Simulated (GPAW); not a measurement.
# Cu2Se (Fm-3m): the Se K absorption edge, part 3 of 3

Aim: the dependence of the Se K near-edge features of Cu2Se (Fm-3m) on volume.

GPAW 26.7.0; X-ray absorption from dipole matrix elements to empty bands, plane-wave PAW LDA.

So far. Step 4 (Spectrum with XCH, Se atom 1): The energy difference (zero at 12672 eV) isn't read as a photon energy: for so heavy an absorber the terms left out (the hole's spin, the functional's error) amount to tens of eV or more. Step 6 (Spectrum with XCH, Se atom 1): The scaled spectrum changes by 6 % r.m.s. The highest intensity below 24 eV goes from 4.2 eV (1.95) to 4.2 eV (1.84).

## Step 8: Spectrum with XCH, Se atom 1

Shorter bonds are expected to push antibonding states and scattering resonances up, and longer ones down; the cell is scaled to test that.

Changed against the first core-hole run: volume scale from 1 to 0.94; the field's mesh follows (4×4×4 to 5×5×5).

xas.py reads:

```python
import numpy as np
from ase import Atoms
from ase.parallel import parprint, paropen
from gpaw import GPAW, PW, FermiDirac, Mixer, MixerDif, setup_paths
from gpaw.test import gen
setup_paths.insert(0, '.')
gen('Se', name='fch1s', xcname='LDA', corehole=(1, 0, 1), write_xml=True)
from gpaw.mpi import world
world.barrier()

atoms = Atoms('Se4Cu8',
    cell=[[0, -5.68357624, 0],
     [-5.68357624, 0, 0],
     [0, 0, -5.68357624]],
    scaled_positions=[[0, 0, 0],
     [0.5, 0, 0.5],
     [0, 0.5, 0.5],
     [0.5, 0.5, 0],
     [0.75, 0.75, 0.75],
     [0.25, 0.75, 0.25],
     [0.75, 0.25, 0.25],
     [0.25, 0.25, 0.75],
     [0.25, 0.25, 0.25],
     [0.75, 0.25, 0.75],
     [0.25, 0.75, 0.75],
     [0.75, 0.75, 0.25]],
    pbc=True)
atoms.calc = calc = GPAW(legacy_gpaw=True, mode=PW(430), xc='LDA', setups={0: 'fch1s'},
    kpts={'size': (5, 5, 5), 'gamma': True}, occupations=FermiDirac(0.1),
    charge=-1, mixer=Mixer(0.1, 5, 50), maxiter=150,
    convergence={'density': 0.0001}, txt='scf.txt')
energy = atoms.get_potential_energy() + calc.get_reference_energy()
ef = calc.get_fermi_level()
out = dict(energy=energy, fermi=ef, forces=atoms.get_forces().tolist())
parprint(f'all-electron energy {energy:.4f} eV, Fermi level {ef:.4f} eV')
ev = np.array([[calc.get_eigenvalues(k, s) for k in range(len(calc.get_ibz_k_points()))] for s in range(calc.get_number_of_spins())])
out['homo'], out['lumo'], out['counts'] = ev[ev < ef].max(), ev[ev > ef].min(), sorted(set((ev < ef).sum((0, 2)).tolist()))
out['filled'] = (ev[:, 0] < ef).sum(1).tolist()

from ase.units import Ha
from gpaw.xas import dipole_matrix_elements
nb = int(calc.get_number_of_electrons() / 2) + 112
top, nb = nb, nb + 8 + nb // 12
nscf = calc.fixed_density(kpts={'size': (5, 5, 5), 'gamma': True}, nbands=nb,
    convergence={'bands': top, 'eigenstates': 1e-5}, maxiter=60, txt='nscf.txt')
cell = atoms.cell.array
ops = [cell.T @ U.T @ np.linalg.inv(cell.T) for U in nscf.wfs.kd.symmetry.op_scc]
E = np.arange(-6, 34, 0.1)
fwhm = np.interp(E, [4, 25], [2.33, 3.5])
Y, X, zero, highest = 0, 0, 1e9, 1e9
for spin in range(nscf.get_number_of_spins()):
    wfs = nscf.wfs
    A = dipole_matrix_elements(wfs.setups[0])
    eps = np.zeros((wfs.kd.nibzkpts, nb))
    d = np.zeros((3, A.shape[1], wfs.kd.nibzkpts, nb), complex)
    for kpt in wfs.kpt_u:
        if kpt.s == spin and 0 in kpt.P_ani:
            eps[kpt.k] = kpt.eps_n * Ha
            d[:, :, kpt.k] = (kpt.weight * wfs.nspins / 2) ** 0.5 * np.inner(A, kpt.P_ani[0])
    world.sum(eps)
    world.sum(d)
    T = np.einsum('amkn,bmkn->abkn', d, d.conj()).real
    T = sum(np.einsum('ai,ijkn,bj->abkn', R, T, R) for R in ops) / len(ops)
    empty = eps > ef
    zero, highest = min(zero, eps[empty].min()), min(highest, eps[:, top - 1].min())
    lines = [(eps, T, empty)] if spin == 0 else lines + [(eps, T, empty)]
for eps, T, empty in lines:
    f = np.einsum('aakn->akn', T).reshape(3, -1)
    x = eps.ravel() - zero
    w = np.interp(x, E, fwhm) / 2.35482
    g = np.exp(-0.5 * ((E[:, None] - x) / w) ** 2) / (w * (2 * np.pi) ** 0.5)
    Y = Y + (f * empty.ravel()) @ g.T
    X = X + (f * ~empty.ravel()) @ g.T
out.update(E=E.round(2).tolist(), xas=Y.tolist(), xes=X.tolist(), zero=zero, valid=highest - zero, nk=len(eps), nb=nb)
for i in range(0, len(E), 10):
    parprint(f'{E[i]:7.2f}', *(f'{v:10.3e}' for v in Y[:, i]))
import json
with paropen('out.json', 'w') as f:
    json.dump(out, f)
```

Started as:

```console
OMP_NUM_THREADS=1 mpirun -n 2 gpaw python xas.py
```

Numbers of over 12 decimals in the logs are rounded to 6 here.

Log:

```text
Input parameters:
  charge: -1
  convergence: {density: 0.0001}
  kpts: {gamma: True,
         size: (5, 5, 5)}
  maxiter: 150
  mixer: {backend: pulay,
          beta: 0.1,
          method: separate,
          nmaxold: 5,
          weight: 50}
  mode: {ecut: 430.0,
         name: pw}
  occupations: {fixmagmom: False,
                name: fermi-dirac,
                width: 0.1}
  setups: {0: fch1s}

Initialize ...

[...]
*p    :     0.350513
*d    :     0.000000
--------------------------------

Diagonalizing with gridspacing h=0.050

state   all-electron     PAW
-------------------------------
4s:      -1.105925    -1.106630
4p:      -0.649487    -0.650084
*d:                   -0.134651
*f:                   -0.017877
-------------------------------
all-electron energy -611058.0077 eV, Fermi level 8.5401 eV
[...]
32.00  9.327e-08  9.327e-08  9.327e-08
  33.00  8.899e-08  8.899e-08  8.899e-08
[key lines of the parts left out:]
Converged after 17 iterations.
Dipole moment: (0.000000, 0.000000, 0.000000) |e|*Ang
Free energy:    -61.752384
Fermi level: 8.54007
```

It took 2.4 min on 2 MPI ranks of Arm Neoverse V1, shared host; peak memory 0.38 GiB.

| E (eV) | first run | this run |
| --- | --- | --- |
| -2.0 | 0.02 | 0.02 |
| -1.0 | 0.13 | 0.13 |
| 0.0 | 0.44 | 0.43 |
| 1.0 | 0.81 | 0.80 |
| 2.0 | 1.22 | 1.24 |
| 3.0 | 1.70 | 1.70 |
| 4.0 | 1.95 | 1.88 |
| 5.0 | 1.83 | 1.80 |
| 6.0 | 1.48 | 1.51 |
| 7.0 | 1.07 | 1.12 |
| 8.0 | 0.79 | 0.82 |
| 9.0 | 0.62 | 0.65 |
| 10.0 | 0.57 | 0.58 |
| 11.0 | 0.72 | 0.70 |
| 12.0 | 0.91 | 0.88 |
| 13.0 | 0.98 | 0.96 |
| 14.0 | 0.94 | 0.96 |
| 15.0 | 0.83 | 0.87 |
| 16.0 | 0.73 | 0.75 |
| 17.0 | 0.71 | 0.70 |
| 18.0 | 0.72 | 0.70 |
| 19.0 | 0.73 | 0.71 |
| 20.0 | 0.75 | 0.72 |
| 21.0 | 0.78 | 0.75 |
| 22.0 | 0.80 | 0.79 |
| 23.0 | 0.83 | 0.82 |
| 24.0 | 0.84 | 0.85 |
| 25.0 | 0.80 | 0.85 |
| 26.0 | 0.72 | 0.79 |
| 27.0 | 0.68 | 0.71 |
| 28.0 | 0.72 | 0.67 |
| 29.0 | 0.81 | 0.72 |
| 30.0 | 0.89 | 0.82 |

Against the first run the r.m.s. difference is 4 %. The highest intensity below 24 eV stays at 4.2 eV.

The photon energy of the zero moves by +0.27 eV.

## Step 9: Supercell without a hole, the energy reference

The cell and mesh change for the next run, so it gets a reference energy of its own.

The cell differs from the one that the last finished run ended in (a 5.684 → 5.916 Å, b 5.684 → 5.916 Å, c 5.684 → 5.916 Å).

scf.py reads:

```python
import numpy as np
from ase import Atoms
from ase.parallel import parprint, paropen
from gpaw import GPAW, PW, FermiDirac, Mixer, MixerDif, setup_paths
from gpaw.test import gen
setup_paths.insert(0, '.')
gen('Se', name='nch1s', xcname='LDA', corehole=(1, 0, 0), write_xml=True)
from gpaw.mpi import world
world.barrier()

atoms = Atoms('Se4Cu8',
    cell=[[0, -5.91581195, 0],
     [-5.91581195, 0, 0],
     [0, 0, -5.91581195]],
    scaled_positions=[[0, 0, 0],
     [0.5, 0, 0.5],
     [0, 0.5, 0.5],
     [0.5, 0.5, 0],
     [0.75, 0.75, 0.75],
     [0.25, 0.75, 0.25],
     [0.75, 0.25, 0.25],
     [0.25, 0.25, 0.75],
     [0.25, 0.25, 0.25],
     [0.75, 0.25, 0.75],
     [0.25, 0.75, 0.75],
     [0.75, 0.75, 0.25]],
    pbc=True)
atoms.calc = calc = GPAW(legacy_gpaw=True, mode=PW(430), xc='LDA', setups={0: 'nch1s'},
    kpts={'size': (4, 4, 4), 'gamma': True}, occupations=FermiDirac(0.1),
    charge=0, mixer=Mixer(0.1, 5, 50), maxiter=150,
    convergence={'density': 0.0001}, txt='scf.txt')
energy = atoms.get_potential_energy() + calc.get_reference_energy()
ef = calc.get_fermi_level()
out = dict(energy=energy, fermi=ef, forces=atoms.get_forces().tolist())
parprint(f'all-electron energy {energy:.4f} eV, Fermi level {ef:.4f} eV')
ev = np.array([[calc.get_eigenvalues(k, s) for k in range(len(calc.get_ibz_k_points()))] for s in range(calc.get_number_of_spins())])
out['homo'], out['lumo'], out['counts'] = ev[ev < ef].max(), ev[ev > ef].min(), sorted(set((ev < ef).sum((0, 2)).tolist()))
out['filled'] = (ev[:, 0] < ef).sum(1).tolist()
import json
with paropen('out.json', 'w') as f:
    json.dump(out, f)
```

Started as:

```console
OMP_NUM_THREADS=1 mpirun -n 2 gpaw python scf.py
```

Log:

```text
Input parameters:
  convergence: {density: 0.0001}
  kpts: {gamma: True,
         size: (4, 4, 4)}
  maxiter: 150
  mixer: {backend: pulay,
          beta: 0.1,
          method: separate,
          nmaxold: 5,
          weight: 50}
  mode: {ecut: 430.0,
         name: pw}
  occupations: {fixmagmom: False,
                name: fermi-dirac,
                width: 0.1}
  setups: {0: nch1s}

Initialize ...

[...]
4s(2) :    -0.642093     1.095786
*s    :     0.357907
4p(4) :    -0.244602     1.027373
*p    :     0.755398
*d    :     0.000000
--------------------------------

Diagonalizing with gridspacing h=0.050

state   all-electron     PAW
-------------------------------
4s:      -0.642093    -0.642657
4p:      -0.244602    -0.244988
*d:                    0.040490
*f:                    0.073581
-------------------------------
all-electron energy -623729.4741 eV, Fermi level 6.3063 eV
[key lines of the parts left out:]
Converged after 15 iterations.
Dipole moment: (-0.000000, -0.000000, -0.000000) |e|*Ang
Free energy:    -52.034413
Fermi level: 6.30626
```

Run time: 48 s. Hardware: 2 MPI ranks; peak memory 0.28 GiB; 95 s of CPU time.

Reference energy: -623729.474 eV with the cores included.

## Step 10: Spectrum with XCH, Se atom 1

Shorter bonds are expected to push antibonding states and scattering resonances up, and longer ones down; the cell is scaled to test that.

Changed against the first core-hole run: volume scale from 1 to 1.06.

xas.py, as its differences from that of step 8:

```diff
@@ -11,5 +11,5 @@
 atoms = Atoms('Se4Cu8',
-    cell=[[0, -5.68357624, 0],
-     [-5.68357624, 0, 0],
-     [0, 0, -5.68357624]],
+    cell=[[0, -5.91581195, 0],
+     [-5.91581195, 0, 0],
+     [0, 0, -5.91581195]],
     scaled_positions=[[0, 0, 0],
@@ -28,3 +28,3 @@
 atoms.calc = calc = GPAW(legacy_gpaw=True, mode=PW(430), xc='LDA', setups={0: 'fch1s'},
-    kpts={'size': (5, 5, 5), 'gamma': True}, occupations=FermiDirac(0.1),
+    kpts={'size': (4, 4, 4), 'gamma': True}, occupations=FermiDirac(0.1),
     charge=-1, mixer=Mixer(0.1, 5, 50), maxiter=150,
@@ -41,3 +41,3 @@
 from gpaw.xas import dipole_matrix_elements
-nb = int(calc.get_number_of_electrons() / 2) + 112
+nb = int(calc.get_number_of_electrons() / 2) + 126
 top, nb = nb, nb + 8 + nb // 12
```

Started as:

```console
OMP_NUM_THREADS=1 mpirun -n 2 gpaw python xas.py
```

Log:

```text
Input parameters:
  charge: -1
  convergence: {density: 0.0001}
  kpts: {gamma: True,
         size: (4, 4, 4)}
  maxiter: 150
  mixer: {backend: pulay,
          beta: 0.1,
          method: separate,
          nmaxold: 5,
          weight: 50}
  mode: {ecut: 430.0,
         name: pw}
  occupations: {fixmagmom: False,
                name: fermi-dirac,
                width: 0.1}
  setups: {0: fch1s}

Initialize ...

[...]
*p    :     0.350513
*d    :     0.000000
--------------------------------

Diagonalizing with gridspacing h=0.050

state   all-electron     PAW
-------------------------------
4s:      -1.105925    -1.106630
4p:      -0.649487    -0.650084
*d:                   -0.134651
*f:                   -0.017877
-------------------------------
all-electron energy -611057.5401 eV, Fermi level 6.7685 eV
[...]
32.00  8.358e-08  8.358e-08  8.358e-08
  33.00  8.147e-08  8.147e-08  8.147e-08
[key lines of the parts left out:]
Converged after 17 iterations.
Dipole moment: (-0.000000, -0.000000, -0.000000) |e|*Ang
Free energy:    -61.282240
Fermi level: 6.76853
```

Run time: 2.9 min. Hardware: 2 MPI ranks; peak memory 0.41 GiB.

| E (eV) | first run | this run |
| --- | --- | --- |
| -2.0 | 0.02 | 0.02 |
| -1.0 | 0.13 | 0.15 |
| 0.0 | 0.44 | 0.47 |
| 1.0 | 0.81 | 0.85 |
| 2.0 | 1.22 | 1.26 |
| 3.0 | 1.70 | 1.76 |
| 4.0 | 1.95 | 2.01 |
| 5.0 | 1.83 | 1.81 |
| 6.0 | 1.48 | 1.38 |
| 7.0 | 1.07 | 0.99 |
| 8.0 | 0.79 | 0.73 |
| 9.0 | 0.62 | 0.59 |
| 10.0 | 0.57 | 0.59 |
| 11.0 | 0.72 | 0.78 |
| 12.0 | 0.91 | 0.95 |
| 13.0 | 0.98 | 0.98 |
| 14.0 | 0.94 | 0.90 |
| 15.0 | 0.83 | 0.79 |
| 16.0 | 0.73 | 0.73 |
| 17.0 | 0.71 | 0.72 |
| 18.0 | 0.72 | 0.73 |
| 19.0 | 0.73 | 0.74 |
| 20.0 | 0.75 | 0.77 |
| 21.0 | 0.78 | 0.79 |
| 22.0 | 0.80 | 0.81 |
| 23.0 | 0.83 | 0.82 |
| 24.0 | 0.84 | 0.80 |
| 25.0 | 0.80 | 0.74 |
| 26.0 | 0.72 | 0.69 |
| 27.0 | 0.68 | 0.72 |
| 28.0 | 0.72 | 0.81 |
| 29.0 | 0.81 | 0.89 |
| 30.0 | 0.89 | 0.92 |
| 31.0 | 0.92 | 0.89 |

Against the first run the r.m.s. difference is 5 %. The highest intensity below 24 eV goes from 4.2 eV (1.95) to 4.0 eV (2.01).

The photon energy of the zero moves by -0.21 eV.

## Step 11: The volumes side by side

| volume | nearest distance (Å) | shift of the zero (eV) | maximum 1 (eV above own zero) | maximum 2 (eV above own zero) | maximum 3 (eV above own zero) |
| --- | --- | --- | --- | --- | --- |
| 0.91 | 2.435 | +0.40 | 4.2 | 13.8 | 25.0 |
| 0.94 | 2.461 | +0.27 | 4.2 | 13.4 | 24.4 |
| 1 | 2.512 | +0.00 | 4.2 | 13.2 | 23.8 |
| 1.06 | 2.562 | -0.21 | 4.0 | 12.8 | 23.0 |

The curves, each shifted by its zero's change so that they share one photon-energy axis, counted from the zero at V × 1:

| E (eV) | V × 0.91 | V × 0.94 | V × 1 | V × 1.06 |
| --- | --- | --- | --- | --- |
| -2.0 | 0.01 | 0.01 | 0.02 | 0.03 |
| -1.0 | 0.06 | 0.08 | 0.13 | 0.20 |
| 0.0 | 0.28 | 0.33 | 0.44 | 0.55 |
| 1.0 | 0.63 | 0.70 | 0.81 | 0.93 |
| 2.0 | 1.04 | 1.11 | 1.22 | 1.36 |
| 3.0 | 1.52 | 1.59 | 1.70 | 1.85 |
| 4.0 | 1.80 | 1.86 | 1.95 | 2.00 |
| 5.0 | 1.82 | 1.84 | 1.83 | 1.73 |
| 6.0 | 1.66 | 1.61 | 1.48 | 1.29 |
| 7.0 | 1.32 | 1.22 | 1.07 | 0.92 |
| 8.0 | 0.96 | 0.89 | 0.79 | 0.69 |
| 9.0 | 0.74 | 0.69 | 0.62 | 0.57 |
| 10.0 | 0.60 | 0.58 | 0.57 | 0.62 |
| 11.0 | 0.61 | 0.65 | 0.72 | 0.82 |
| 12.0 | 0.79 | 0.84 | 0.91 | 0.97 |
| 13.0 | 0.92 | 0.95 | 0.98 | 0.97 |
| 14.0 | 0.96 | 0.97 | 0.94 | 0.87 |
| 15.0 | 0.94 | 0.90 | 0.83 | 0.77 |
| 16.0 | 0.83 | 0.78 | 0.73 | 0.72 |
| 17.0 | 0.72 | 0.70 | 0.71 | 0.73 |
| 18.0 | 0.69 | 0.70 | 0.72 | 0.74 |
| 19.0 | 0.70 | 0.71 | 0.73 | 0.75 |
| 20.0 | 0.70 | 0.72 | 0.75 | 0.77 |
| 21.0 | 0.72 | 0.75 | 0.78 | 0.79 |
| 22.0 | 0.76 | 0.78 | 0.80 | 0.81 |
| 23.0 | 0.79 | 0.81 | 0.83 | 0.82 |
| 24.0 | 0.83 | 0.84 | 0.84 | 0.79 |
| 25.0 | 0.87 | 0.86 | 0.80 | 0.72 |
| 26.0 | 0.85 | 0.81 | 0.72 | 0.69 |
| 27.0 | 0.78 | 0.73 | 0.68 | 0.74 |
| 28.0 | 0.70 | 0.67 | 0.72 | 0.83 |
| 29.0 | 0.67 | 0.70 | 0.81 | 0.90 |
| 30.0 | 0.72 | 0.79 | 0.89 | 0.92 |

## Step 12: Results

```yaml
absorber_and_edge: Se K, atom 1 of the ground-state input (counted from 1)
surroundings: 8 Cu at 2.51 Å (cubic, site symmetry m-3m)
highest_intensity_below_24_ev: 4.2 eV above the zero, height 1.95
```

What this shows: From V × 0.91 to V × 1.06 the nearest distance grows by 0.127 Å and the zero moves by -0.61 eV. Above their own zero, the maxima move from 4.2 to 4.0 eV, from 13.8 to 12.8 eV and from 25.0 to 23.0 eV. The one highest in energy moves most, in the direction that the rule ΔE·R² ≈ constant for scattering resonances gives. The Se K edge of atom 1, with 8 Cu at 2.51 Å (cubic, site symmetry m-3m), has its highest intensity of the first 24 eV at 4.2 eV above the zero, 2.0 times the mean level of the first 20 eV (Gaussian full width 2.33 eV up to 4 eV, rising linearly to 3.5 eV at 25 eV). The script folds with a Gaussian, whereas the core hole's own line is a Lorentzian, so the onset is too steep and the first peak too high. The unit cell's mesh shows no gap over 0.35 eV. That is right for a metallic compound; for a small-gap or correlated insulator it would be the fault of the functional or of the assumed magnetic order, and the hole would be screened too well. The holes are only 5.8 Å apart, so the shape is probably not converged with cell size; no larger cell was run here. The structure is a computed Materials Project entry and may be a hypothetical form.

[Banner, clock and machine lines of the logs are left out without a mark of their own.]

[Logs are printed without paths, hosts, clocks, repeated set-up lines and the standing remarks that a program may print on its own settings, such as how far it seeks lower states.]

[Hosts, paths, dates, database ids (printed as entryN), source tags and the programs' standing remarks are cut or masked in the printed files.]

[Lists of maxima count a maximum above −3 eV only where it reaches 4 % of the highest in the window and stands out from its surroundings by 2 % of it (1.5 % where it reaches 55 %); shoulders and weaker maxima are passed over, and of the rest the first, up to two pre-edge ones and the few strongest are named.]
